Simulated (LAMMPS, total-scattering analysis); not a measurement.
# Reading the total scattering of a disordered sample

The sample: liquid mixture of formic acid and H2O (126 formic acid and 42 H2O; O 38.9, C 16.7, H 44.4 atom %) at 300 K, fixed volume, ρ₀ = 0.0826 Å⁻³. The data come from classical molecular dynamics (LAMMPS): MMFF94-type bonds, angles, torsions and radii, charges as in the data file (Halgren, J. Comput. Chem. 17, 490 (1996)) in harmonic and 12-6 forms; SPC/E water (Berendsen, Grigera and Straatsma, J. Phys. Chem. 91, 6269 (1987)). The average runs over 8.0 ps of 756 atoms. It is a liquid; how it was made: 126 formic acid, 42 H2O placed at random, at 1.19 g/cm^3.

The totals are in Faber–Ziman form. Below 4 Å⁻¹ the partials are summed on the cell's own reciprocal vectors (from 0.30 Å⁻¹) and folded with a Gaussian of σ = 0.07 Å⁻¹; above it they are transforms of g(r) out to 10.4 Å, tapered over the last 40 %. X-rays take neutral-atom form factors, neutrons coherent lengths (O 5.8037, C 6.6472, H 6.6681 fm). Hydrogen is taken as deuterium. G(r) = 4πrρ₀[g(r) − 1] carries the resolution of a Lorch-windowed transform up to 25 Å⁻¹. The patterns are simulated, not measured. Fixed charges and no polarisation: packing, hydrogen bonds, ion pairing where there are ions, and mobility carry the force field's bias.

```csv
Q (Å⁻¹),X-ray,neutron
0.6,-0.19,0.31
0.9,-0.04,0.38
1.2,0.27,0.55
1.5,0.93,1.06
1.8,2.13,2.01
2.1,1.52,1.54
2.4,1.08,1.06
2.7,0.93,0.87
3.0,0.81,0.79
3.3,0.70,0.79
3.6,0.67,0.81
3.9,0.72,0.84
4.2,0.80,0.86
4.5,0.81,0.84
4.8,0.85,0.83
5.1,0.95,0.86
5.4,1.10,0.89
5.7,1.21,0.94
6.0,1.26,1.01
6.3,1.23,1.06
6.6,1.17,1.10
6.9,1.11,1.15
7.2,1.05,1.18
7.5,0.97,1.15
7.8,0.89,1.09
8.1,0.84,1.02
8.4,0.84,0.98
8.7,0.86,0.97
9.0,0.89,0.96
9.3,0.95,0.97
9.6,1.00,0.97
9.9,1.02,0.96
10.2,1.04,0.95
10.5,1.05,0.94
10.8,1.05,0.95
11.1,1.07,0.96
11.4,1.09,0.99
11.7,1.11,1.01
12.0,1.09,1.02
```

G(r):

X-ray, r (Å) and value: 0.6 -0.41, 0.7 -0.49, 0.8 -0.57, 0.9 -0.77, 1.0 -0.97, 1.1 0.28, 1.2 3.05, 1.3 3.90, 1.4 1.37, 1.5 -1.21, 1.6 -1.80, 1.7 -1.65, 1.8 -1.55, 1.9 -1.52, 2.0 -1.64, 2.1 -1.07, 2.2 0.09, 2.3 -0.11, 2.4 -1.44, 2.5 -1.63, 2.6 -0.77, 2.7 -0.39, 2.8 -0.57, 2.9 -0.74, 3.0 -0.64, 3.1 -0.33, 3.2 0.02, 3.3 0.32, 3.4 0.46, 3.5 0.50, 3.6 0.53, 3.7 0.53, 3.8 0.48, 3.9 0.41, 4.0 0.33, 4.1 0.28, 4.2 0.31, 4.3 0.42, 4.4 0.54, 4.5 0.57, 4.6 0.49, 4.7 0.39, 4.8 0.32, 4.9 0.24, 5.0 0.11, 5.1 -0.01, 5.2 -0.13, 5.3 -0.19, 5.4 -0.17, 5.5 -0.20, 5.6 -0.32, 5.7 -0.44, 5.8 -0.46, 5.9 -0.42, 6.0 -0.37

neutron, r (Å) and value: 0.6 -0.60, 0.7 -0.77, 0.8 -0.70, 0.9 0.64, 1.0 2.22, 1.1 2.14, 1.2 1.21, 1.3 0.54, 1.4 -0.40, 1.5 -1.09, 1.6 -0.86, 1.7 -0.54, 1.8 -0.47, 1.9 -0.31, 2.0 -0.19, 2.1 -0.35, 2.2 -0.65, 2.3 -1.01, 2.4 -1.34, 2.5 -1.39, 2.6 -1.02, 2.7 -0.51, 2.8 -0.26, 2.9 -0.36, 3.0 -0.49, 3.1 -0.37, 3.2 -0.12, 3.3 0.12, 3.4 0.32, 3.5 0.45, 3.6 0.52, 3.7 0.55, 3.8 0.51, 3.9 0.45, 4.0 0.42, 4.1 0.41, 4.2 0.40, 4.3 0.44, 4.4 0.47, 4.5 0.43, 4.6 0.32, 4.7 0.19, 4.8 0.10, 4.9 0.07, 5.0 0.02, 5.1 -0.04, 5.2 -0.11, 5.3 -0.16, 5.4 -0.18, 5.5 -0.23, 5.6 -0.30, 5.7 -0.36, 5.8 -0.38, 5.9 -0.35, 6.0 -0.29

**Question.** Which pairs make the maxima of G(r) below 4.5 Å, and what can the data say of the number of neighbours?

Each pair enters with the weight ci cj fi fj (2 − δij)/⟨f⟩², taking f = Z for X-rays at Q = 0: O–O 0.47 / 0.13; O–H 0.13 / 0.33; O–C 0.30 / 0.12; H–H 0.01 / 0.22; C–H 0.04 / 0.16; C–C 0.05 / 0.03 (X-ray / neutron).

| radiation | maximum (Å) | G (Å⁻²) | pairs that make it (share of the curvature of G, each pair at the same resolution) |
| --- | --- | --- | --- |
| X-ray | 1.27 | 4.06 | O–C 100 % |
| X-ray | 2.24 | 0.28 | O–O 100 % |
| X-ray | 2.70 | -0.39 | O–O 100 % |
| X-ray | 4.47 | 0.57 | O–O 56 %, C–C 37 % |
| neutron | 1.04 | 2.44 | O–H 68 %, C–H 32 % |
| neutron | 2.00 | -0.19 | O–H 97 % |
| neutron | 2.81 | -0.25 | H–H 78 %, C–H 19 % |
| neutron | 3.69 | 0.55 | H–H 52 %, C–C 23 %, O–C 22 % |

The first shell (O–H, 0.99 Å) shares its range with C–H (1.10 Å) and O–C (1.22 Å), so its area is a weighted sum. The maxima can be assigned, but 2 totals can't separate 6 partials, so the counts below come from the model itself.

From the coordinates:

```
pair  first peak (Å)  g there  first minimum (Å)  g there                neighbours               kind
 O–H            0.99     20.5               1.26     0.00  0.7 H per O, 0.6 O per H   within molecules
 C–H            1.10     18.6               1.42     0.00  1.0 H per C, 0.4 C per H   within molecules
 O–C            1.22     22.3               1.58     0.00  0.9 C per O, 2.0 O per C   within molecules
 H–H            1.63      3.4               1.82     0.04                       0.3   within molecules
 O–O            2.25      3.4               2.44     0.32                       0.9   within molecules
 C–C            4.47      1.9               5.58     0.77                       9.6  between molecules
```

Distances within molecules give the sharpest pair functions, and with hydrogen they rule the neutron S(Q) at high Q: O–H 0.99 Å, C–H 1.10 Å, O–C 1.22 Å, H–H 1.63 Å and O–O 2.25 Å (first peaks only). On the last frame 97 % of the H on O, N or F point at an acceptor of another molecule or at an anion within hydrogen-bond range (2.35 Å to O, N, F; 2.85 Å to Cl, Br, I).

The run (LAMMPS, dynamics of 48300 steps in all, H8C3O7, 756 atoms) took 2.2 min on 1 thread of Intel Xeon Platinum 8375C at 2.90GHz (Ice Lake), shared host.

[Logs are printed without paths, hosts, clocks, repeated set-up lines and the standing remarks that a program may print on its own settings, such as how far it seeks lower states.]
